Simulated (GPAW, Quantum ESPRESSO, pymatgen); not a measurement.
# CsAu: relaxed cells against the measured structure

The experiment: a structure determination of CsAu (Zeitschrift fuer Anorganische und Allgemeine Chemie 619 1095 1993; from the Crystallography Open Database) gives coordinates of symmetry Pm-3m and, in the standard setting, a = 4.2580 Å, at 293 K. The entry comes from a compilation or from a paper whose title names another subject. Of 1 other database entry left by a screen for date, conditions and known doubts (one for each paper, copies merged, outliers from papers on other subjects dropped), 1 agrees within 0.3 % on the edges; its volume differs by +0.3 %. The calculations give a static lattice, without the thermal and zero-point expansion that the measured cell holds, so a cell somewhat smaller than measured can be the better one. How near does each level of theory come, and at what cost?

Calculated with Quantum ESPRESSO 7.5; plane-wave DFT, scalar-relativistic, without spin-orbit coupling; levels PBEsol, LDA, vdW-DF-cx, rVV10, rev-vdW-DF2 and PBEsol-D3(BJ), program as each step says.

### Step 1. Starting point

Symmetry: Pm-3m, No. 221, cubic system. Conventional cell: a = 4.258 Å, b = 4.258 Å, c = 4.258 Å, α = 90.00°, β = 90.00°, γ = 90.00°. Nearest to Cs lie 8 Au at 3.69 Å. Au has 8 Cs at 3.69 Å nearest. Farther neighbours are not listed.

### Step 2. PBEsol, the base run (Quantum ESPRESSO, GBRV 1.5 ultrasoft)

The work starts with PBEsol at the base settings of this series. The cutoff is 544 eV.

pw.in

```
&control
  calculation = 'vc-relax'
  pseudo_dir = './'
  outdir = './tmp'
  disk_io = 'none'
  tstress = .true.
  tprnfor = .true.
  forc_conv_thr = 3.89e-04
  etot_conv_thr = 1.0e-4
  nstep = 60
/
&system
  ibrav = 0
  nat = 2
  ntyp = 2
  ecutwfc = 40
  ecutrho = 240
  occupations = 'smearing'
  smearing = 'fd'
  degauss = 0.00367
/
&electrons
  conv_thr = 1.0e-08
  mixing_beta = 0.4
  electron_maxstep = 120
/
&ions
/
&cell
  press_conv_thr = 0.15
/
ATOMIC_SPECIES
  Cs 132.905 cs_pbesol_v1.uspp.F.UPF
  Au 196.967 au_pbesol_v1.uspp.F.UPF
CELL_PARAMETERS angstrom
  4.25800000 0.00000000 0.00000000
  0.00000000 4.25800000 0.00000000
  0.00000000 0.00000000 4.25800000
ATOMIC_POSITIONS crystal
  Cs 0.50000000 0.50000000 0.50000000
  Au 0.00000000 0.00000000 0.00000000
K_POINTS automatic
  8 8 8 0 0 0
```

Started as:

```sh
$ OMP_NUM_THREADS=1 mpirun -n 4 pw.x -nk 4 -in pw.in > pw.x.log
```

The log of the run:

```text
Program PWSCF v.7.5 starts

     This program is part of the open-source Quantum ESPRESSO suite
     for quantum simulation of materials; please cite
         "P. Giannozzi et al., J. Phys.:Condens. Matter 21 395502 (2009);
         "P. Giannozzi et al., J. Phys.:Condens. Matter 29 465901 (2017);
         "P. Giannozzi et al., J. Chem. Phys. 152 154105 (2020);
          URL
     in publications or presentations arising from this work. More details at

     Parallel version (MPI & OpenMP), running on       4 processor cores
     Number of MPI processes:                 4
     Threads/MPI process:                     1

     MPI processes distributed on     1 nodes
     509646 MiB available memory on the printing compute node when the environment starts

     Current dimensions of program PWSCF are:
     Max number of different atomic species (ntypx) = 10
     Max number of k-points (npk) =  40000
     Max angular momentum in pseudopotentials (lmaxx) =  4
     Message from routine setup:
     using ibrav=0 with symmetry is DISCOURAGED, use correct ibrav instead

     K-points division:     npool     =       4
     Subspace diagonalization in iterative solution of the eigenvalue problem:
     a serial algorithm will be used

     G-vector sticks info
     --------------------
     sticks:   dense  smooth     PW     G-vecs:    dense   smooth      PW
     Sum        1229     829    249                32675    17845    2969

     Using Slab Decomposition

     bravais-lattice index     =            0
     lattice parameter (alat)  =       8.0465  a.u.
     unit-cell volume          =     520.9710 (a.u.)^3
     number of atoms/cell      =            2
     number of atomic types    =            2
     number of electrons       =        20.00
     number of Kohn-Sham states=           14
     kinetic-energy cutoff     =      40.0000  Ry
     charge density cutoff     =     240.0000  Ry
     scf convergence threshold =      1.0E-08
     mixing beta               =       0.4000
     number of iterations used =            8  plain     mixing
     energy convergence thresh.=      1.0E-04
     force convergence thresh. =      3.9E-04
     press convergence thresh. =      1.5E-01
     Exchange-correlation= SLA  PW   PSX  PSC
                           (   1   4  10   8   0   0   0)
     nstep                     =           60

     celldm(1)=   8.046454  celldm(2)=   0.000000  celldm(3)=   0.000000
     celldm(4)=   0.000000  celldm(5)=   0.000000  celldm(6)=   0.000000

     crystal axes: (cart. coord. in units of alat)
               a(1) = (   1.000000   0.000000   0.000000 )
               a(2) = (   0.000000   1.000000   0.000000 )
               a(3) = (   0.000000   0.000000   1.000000 )

     reciprocal axes: (cart. coord. in units 2 pi/alat)
               b(1) = (  1.000000  0.000000  0.000000 )
               b(2) = (  0.000000  1.000000  0.000000 )
               b(3) = (  0.000000  0.000000  1.000000 )

     PseudoPot. # 1 for Cs read from file:
     ./cs_pbesol_v1.uspp.F.UPF
     Pseudo is Ultrasoft + core correction, Zval =  9.0
     Generated by new atomic code, or converted to UPF format
     Using radial grid of  905 points,  6 beta functions with:
                l(1) =   0
                l(2) =   0
                l(3) =   1
                l(4) =   1
                l(5) =   2
                l(6) =   2
     Q(r) pseudized with  6 coefficients,  rinner =    1.500   1.500   1.500
                                                       1.500   1.500

     PseudoPot. # 2 for Au read from file:
     ./au_pbesol_v1.uspp.F.UPF
     Pseudo is Ultrasoft + core correction, Zval = 11.0
     Generated by new atomic code, or converted to UPF format
     Using radial grid of  985 points,  7 beta functions with:
                l(1) =   0
                l(2) =   0
                l(3) =   1
                l(4) =   1
[...]
Q(r) pseudized with  6 coefficients,  rinner =    1.900   1.900   1.900
                                                       1.900   1.900   1.900
                                                       1.900

     atomic species   valence    mass     pseudopotential
     Cs                9.00   132.90500     Cs( 1.00)
     Au               11.00   196.96700     Au( 1.00)

     48 Sym. Ops., with inversion, found

   Cartesian axes

     site n.     atom                  positions (alat units)
         1        Cs     tau(   1) = (   0.5000000   0.5000000   0.5000000  )
         2        Au     tau(   2) = (   0.0000000   0.0000000   0.0000000  )

     number of k points=    35  Fermi-Dirac smearing, width (Ry)=  0.0037
     [... k-point list left out ...]

     Dense  grid:    32675 G-vectors     FFT dimensions: (  40,  40,  40)

     Smooth grid:    17845 G-vectors     FFT dimensions: (  36,  36,  36)

     Estimated max dynamical RAM per process >      81.79 MB

     Estimated total dynamical RAM >     303.24 MB

     Check: negative core charge=   -0.000006

     Initial potential from superposition of free atoms

     starting charge      19.9621, renormalised to      20.0000
     Starting wfcs are   22 randomized atomic wfcs

     total cpu time spent up to now is        1.1 secs

     per-process dynamical memory:    38.2 Mb

[...]
charge density cutoff     =     240.0000  Ry
     scf convergence threshold =      1.0E-10
     mixing beta               =       0.4000
     number of iterations used =            8  plain     mixing
     press convergence thresh. =      1.5E-01
     Exchange-correlation= SLA  PW   PSX  PSC
                           (   1   4  10   8   0   0   0)

     celldm(1)=   8.046454  celldm(2)=   0.000000  celldm(3)=   0.000000
     celldm(4)=   0.000000  celldm(5)=   0.000000  celldm(6)=   0.000000

     crystal axes: (cart. coord. in units of alat)
               a(1) = (   0.975549   0.000000   0.000000 )
               a(2) = (   0.000000   0.975549   0.000000 )
               a(3) = (   0.000000   0.000000   0.975549 )

     reciprocal axes: (cart. coord. in units 2 pi/alat)
               b(1) = (  1.025064  0.000000  0.000000 )
               b(2) = (  0.000000  1.025064  0.000000 )
               b(3) = (  0.000000  0.000000  1.025064 )

     PseudoPot. # 1 for Cs read from file:
     ./cs_pbesol_v1.uspp.F.UPF
     Pseudo is Ultrasoft + core correction, Zval =  9.0
     Generated by new atomic code, or converted to UPF format
     Using radial grid of  905 points,  6 beta functions with:
[...]
Q(r) pseudized with  6 coefficients,  rinner =    1.500   1.500   1.500
                                                       1.500   1.500

     PseudoPot. # 2 for Au read from file:
     ./au_pbesol_v1.uspp.F.UPF
     Pseudo is Ultrasoft + core correction, Zval = 11.0
     Generated by new atomic code, or converted to UPF format
     Using radial grid of  985 points,  7 beta functions with:
[...]
l(3) =   1
                l(4) =   1
                l(5) =   2
                l(6) =   2
                l(7) =   3
     Q(r) pseudized with  6 coefficients,  rinner =    1.900   1.900   1.900
                                                       1.900   1.900   1.900
                                                       1.900

     atomic species   valence    mass     pseudopotential
     Cs                9.00   132.90500     Cs( 1.00)
     Au               11.00   196.96700     Au( 1.00)

     48 Sym. Ops., with inversion, found

   Cartesian axes

     site n.     atom                  positions (alat units)
         1        Cs     tau(   1) = (   0.4877746   0.4877746   0.4877746  )
         2        Au     tau(   2) = (   0.0000000   0.0000000   0.0000000  )

     number of k points=    35  Fermi-Dirac smearing, width (Ry)=  0.0037
     [... k-point list left out ...]

     Dense  grid:    30551 G-vectors     FFT dimensions: (  40,  40,  40)

     Smooth grid:    16519 G-vectors     FFT dimensions: (  32,  32,  32)

     Estimated max dynamical RAM per process >      77.82 MB

     Estimated total dynamical RAM >     288.90 MB

     Check: negative core charge=   -0.000005

     Initial potential from superposition of free atoms

     starting charge      19.9621, renormalised to      20.0000
     Starting wfcs are   22 randomized atomic wfcs

[...]
per-process dynamical memory:    63.9 Mb

     Self-consistent Calculation

[...]
c_bands:  1 eigenvalues not converged
[...]
total energy              =    -177.66922282 Ry
[...]
iteration # 15     ecut=    40.00 Ry     beta= 0.40
     Davidson diagonalization with overlap
     ethr =  1.18E-09,  avg # of iterations =  2.0

     total cpu time spent up to now is       48.8 secs

     total energy              =    -177.66922283 Ry
     estimated scf accuracy    <       0.00000012 Ry

     iteration # 16     ecut=    40.00 Ry     beta= 0.40
     Davidson diagonalization with overlap
     ethr =  5.85E-10,  avg # of iterations =  1.4

     total cpu time spent up to now is       49.1 secs

     total energy              =    -177.66922282 Ry
     estimated scf accuracy    <       0.00000004 Ry

     iteration # 17     ecut=    40.00 Ry     beta= 0.40
     Davidson diagonalization with overlap
     ethr =  2.17E-10,  avg # of iterations =  2.0

     total cpu time spent up to now is       49.4 secs

     total energy              =    -177.66922283 Ry
     estimated scf accuracy    <          2.6E-09 Ry

     iteration # 18     ecut=    40.00 Ry     beta= 0.40
     Davidson diagonalization with overlap
     ethr =  1.29E-11,  avg # of iterations =  4.2

     total cpu time spent up to now is       49.8 secs

     total energy              =    -177.66922283 Ry
     estimated scf accuracy    <          1.2E-10 Ry

     iteration # 19     ecut=    40.00 Ry     beta= 0.40
     Davidson diagonalization with overlap
     ethr =  6.02E-13,  avg # of iterations =  3.7

     total cpu time spent up to now is       50.2 secs

     End of self-consistent calculation
     [... eigenvalues left out ...]
     the Fermi energy is     7.0574 ev

!    total energy              =    -177.66922283 Ry
     estimated scf accuracy    <          6.5E-11 Ry
     smearing contrib. (-TS)   =      -0.00000019 Ry
     internal energy E=F+TS    =    -177.66922265 Ry

     The total energy is F=E-TS. E is the sum of the following terms:
     one-electron contribution =     -13.85897932 Ry
     hartree contribution      =      21.40293790 Ry
     xc contribution           =     -91.97186565 Ry
     ewald contribution        =     -93.24131558 Ry

     convergence has been achieved in  19 iterations

     Forces acting on atoms (cartesian axes, Ry/au):

     atom    1 type  1   force =     0.00000000    0.00000000    0.00000000
     atom    2 type  2   force =     0.00000000    0.00000000    0.00000000

     Total force =     0.000000     Total SCF correction =     0.000000

     Computing stress (Cartesian axis) and pressure

          total   stress  (Ry/bohr**3)                   (kbar)     P=        0.13
   0.00000091   0.00000000   0.00000000            0.13        0.00        0.00
   0.00000000   0.00000091   0.00000000            0.00        0.13        0.00
   0.00000000   0.00000000   0.00000091            0.00        0.00        0.13

     Message from routine punch:
     Nothing written, as per user request (disk_io='none')

     [... timings left out ...]
=------------------------------------------------------------------------------=
   JOB DONE.
=------------------------------------------------------------------------------=
```

Run time: 52 s. Hardware: 4 MPI ranks of Arm Neoverse V2, shared host; peak memory 0.55 GiB.

Step by step:

```
step  energy less that of the first step (eV)  largest force (eV/Å)  volume (Å³)
   1                                   0.0000                0.0000        77.20
   2                                  -0.0019                0.0000        76.85
   3                                  -0.0045                0.0000        76.34
   4                                  -0.0081                0.0000        75.57
   5                                  -0.0123                0.0000        74.42
   6                                  -0.0161                0.0000        72.72
   7                                  -0.0168                0.0000        71.55
   8                                  -0.0168                0.0000        71.67
   9                                  -0.0168                0.0000        71.67
```

```
conventional cell, symmetrised  before  after  change
                         a (Å)   4.258  4.154  -2.4 %
                         b (Å)   4.258  4.154  -2.4 %
                         c (Å)   4.258  4.154  -2.4 %
              volume (Å³/atom)   38.60  35.84  -7.2 %
```

Final coordinates:

```xyz
2
Lattice="4.1539 0.0000 0.0000 0.0000 4.1539 0.0000 0.0000 0.0000 4.1539" Properties=species:S:1:pos:R:3 pbc="T T T"
Cs    2.0769    2.0769    2.0769
Au    0.0000    0.0000    0.0000
```

Quantum ESPRESSO ends a cell relaxation with one calculation on a basis chosen anew, whose energy isn't comparable with those of the walk. The program keeps the symmetry of the start, so no distortion to lower symmetry was tested.

Conventional cell: a = 4.1539 Å (-2.45 %); volume 35.837 Å³ an atom.

PBEsol: volume error -7.2 %.

### Step 3. LDA

The local density approximation comes next; it usually gives cells that are too small.

pw.in, as its differences from that of step 2:

```diff
@@ -32,4 +32,4 @@
 ATOMIC_SPECIES
-  Cs 132.905 cs_pbesol_v1.uspp.F.UPF
-  Au 196.967 au_pbesol_v1.uspp.F.UPF
+  Cs 132.905 cs_lda_v1.uspp.F.UPF
+  Au 196.967 au_lda_v1.uspp.F.UPF
 CELL_PARAMETERS angstrom
```

The log of the run:

```text
[banner, memory and clock lines left out]
Program PWSCF v.7.5 starts

          URL

     Message from routine setup:
     using ibrav=0 with symmetry is DISCOURAGED, use correct ibrav instead

     G-vector sticks info

     bravais-lattice index     =            0
     lattice parameter (alat)  =       8.0465  a.u.
     unit-cell volume          =     520.9710 (a.u.)^3
     number of atoms/cell      =            2
[...]
Total force =     0.000000     Total SCF correction =     0.000000

     Computing stress (Cartesian axis) and pressure

          total   stress  (Ry/bohr**3)                   (kbar)     P=        0.14
[...]
0.00000000   0.00000094   0.00000000            0.00        0.14        0.00
   0.00000000   0.00000000   0.00000094            0.00        0.00        0.14

     Message from routine punch:
     Nothing written, as per user request (disk_io='none')

     [... timings left out ...]
[key lines of the parts left out:]
!    total energy              =    -177.97426433 Ry
the Fermi energy is     7.8176 ev
convergence has been achieved in  15 iterations
```

Run time: 47 s. Hardware: 4 MPI ranks; peak memory 0.55 GiB; 3.1 min of CPU time.

Conventional cell: a = 4.0324 Å (-5.30 %); volume 32.783 Å³ an atom.

LDA: volume error -15.1 %, against -7.2 % for PBEsol; the edges move by 2.93 % at most.

### Step 4. vdW-DF-cx

vdW-DF-cx is a nonlocal functional that holds dispersion in the density itself; it runs on the PBE potentials.

pw.in, as its differences from that of step 3:

```diff
@@ -20,2 +20,3 @@
   degauss = 0.00367
+  input_dft = 'vdw-df-cx'
 /
@@ -32,4 +33,4 @@
 ATOMIC_SPECIES
-  Cs 132.905 cs_lda_v1.uspp.F.UPF
-  Au 196.967 au_lda_v1.uspp.F.UPF
+  Cs 132.905 cs_pbe_v1.uspp.F.UPF
+  Au 196.967 au_pbe_v1.uspp.F.UPF
 CELL_PARAMETERS angstrom
```

The log of the run:

```text
[banner, memory and clock lines left out]
Program PWSCF v.7.5 starts

          URL

     IMPORTANT: XC functional enforced from input :
     Exchange-correlation= VDW-DF-CX
                           (   1   4  27   0   1   0   0)
     Any further DFT definition will be discarded
     Please, verify this is what you really want

     Message from routine setup:
     using ibrav=0 with symmetry is DISCOURAGED, use correct ibrav instead

[...]
0.00000000   0.00000000   0.00000147            0.00        0.00        0.22

     Message from routine punch:
     Nothing written, as per user request (disk_io='none')

     [... timings left out ...]
Note: The following floating-point exceptions are signalling: IEEE_UNDERFLOW_FLAG
Note: The following floating-point exceptions are signalling: IEEE_UNDERFLOW_FLAG
Note: The following floating-point exceptions are signalling: IEEE_UNDERFLOW_FLAG
Note: The following floating-point exceptions are signalling: IEEE_UNDERFLOW_FLAG
[key lines of the parts left out:]
!    total energy              =    -177.53887397 Ry
the Fermi energy is     6.9412 ev
convergence has been achieved in  13 iterations
```

Run time: 71 s. Hardware: 4 MPI ranks; peak memory 0.49 GiB; 4.7 min of CPU time.

Conventional cell: a = 4.1790 Å (-1.86 %); volume 36.490 Å³ an atom.

vdW-DF-cx: volume error -5.5 %, against -7.2 % for PBEsol; the edges move by 0.60 % at most.

### Step 5. PBEsol, fixed cell

Holding the measured cell shows how hard the functional pushes on it.

pw.in, as its differences from that of step 4:

```diff
@@ -1,3 +1,3 @@
 &control
-  calculation = 'vc-relax'
+  calculation = 'relax'
   pseudo_dir = './'
@@ -20,3 +20,2 @@
   degauss = 0.00367
-  input_dft = 'vdw-df-cx'
 /
@@ -29,8 +28,5 @@
 /
-&cell
-  press_conv_thr = 0.15
-/
 ATOMIC_SPECIES
-  Cs 132.905 cs_pbe_v1.uspp.F.UPF
-  Au 196.967 au_pbe_v1.uspp.F.UPF
+  Cs 132.905 cs_pbesol_v1.uspp.F.UPF
+  Au 196.967 au_pbesol_v1.uspp.F.UPF
 CELL_PARAMETERS angstrom
```

The log of the run:

```text
[banner, memory and clock lines left out]
Program PWSCF v.7.5 starts

          URL

     Message from routine setup:
     using ibrav=0 with symmetry is DISCOURAGED, use correct ibrav instead

     G-vector sticks info

     bravais-lattice index     =            0
     lattice parameter (alat)  =       8.0465  a.u.
     unit-cell volume          =     520.9710 (a.u.)^3
     number of atoms/cell      =            2
[...]
bfgs converged in   1 scf cycles and   0 bfgs steps
     (criteria: energy <  1.0E-04 Ry, force <  3.9E-04 Ry/Bohr)

     End of BFGS Geometry Optimization

     Final energy             =    -177.6679885382 Ry
Begin final coordinates

ATOMIC_POSITIONS (crystal)
Cs               0.5000000000        0.5000000000        0.5000000000
Au               0.0000000000        0.0000000000        0.0000000000
End final coordinates

     Message from routine punch:
     Nothing written, as per user request (disk_io='none')

     [... timings left out ...]
[key lines of the parts left out:]
!    total energy              =    -177.66798854 Ry
the Fermi energy is     6.2865 ev
convergence has been achieved in  11 iterations
```

The job ended after 8.1 s (4 MPI ranks; peak memory 0.47 GiB).

Fixed cell: the pressure is -0.9 GPa, so this level wants a smaller cell.

(Part 1 of 2 ends here.)

[Logs are printed without paths, hosts, clocks, repeated set-up lines and the standing remarks that a program may print on its own settings, such as how far it seeks lower states.]

[Hosts, paths, dates, database ids (printed as entryN), source tags and the programs' standing remarks are cut or masked in the printed files.]

[Quantum ESPRESSO's closing line is left out.]
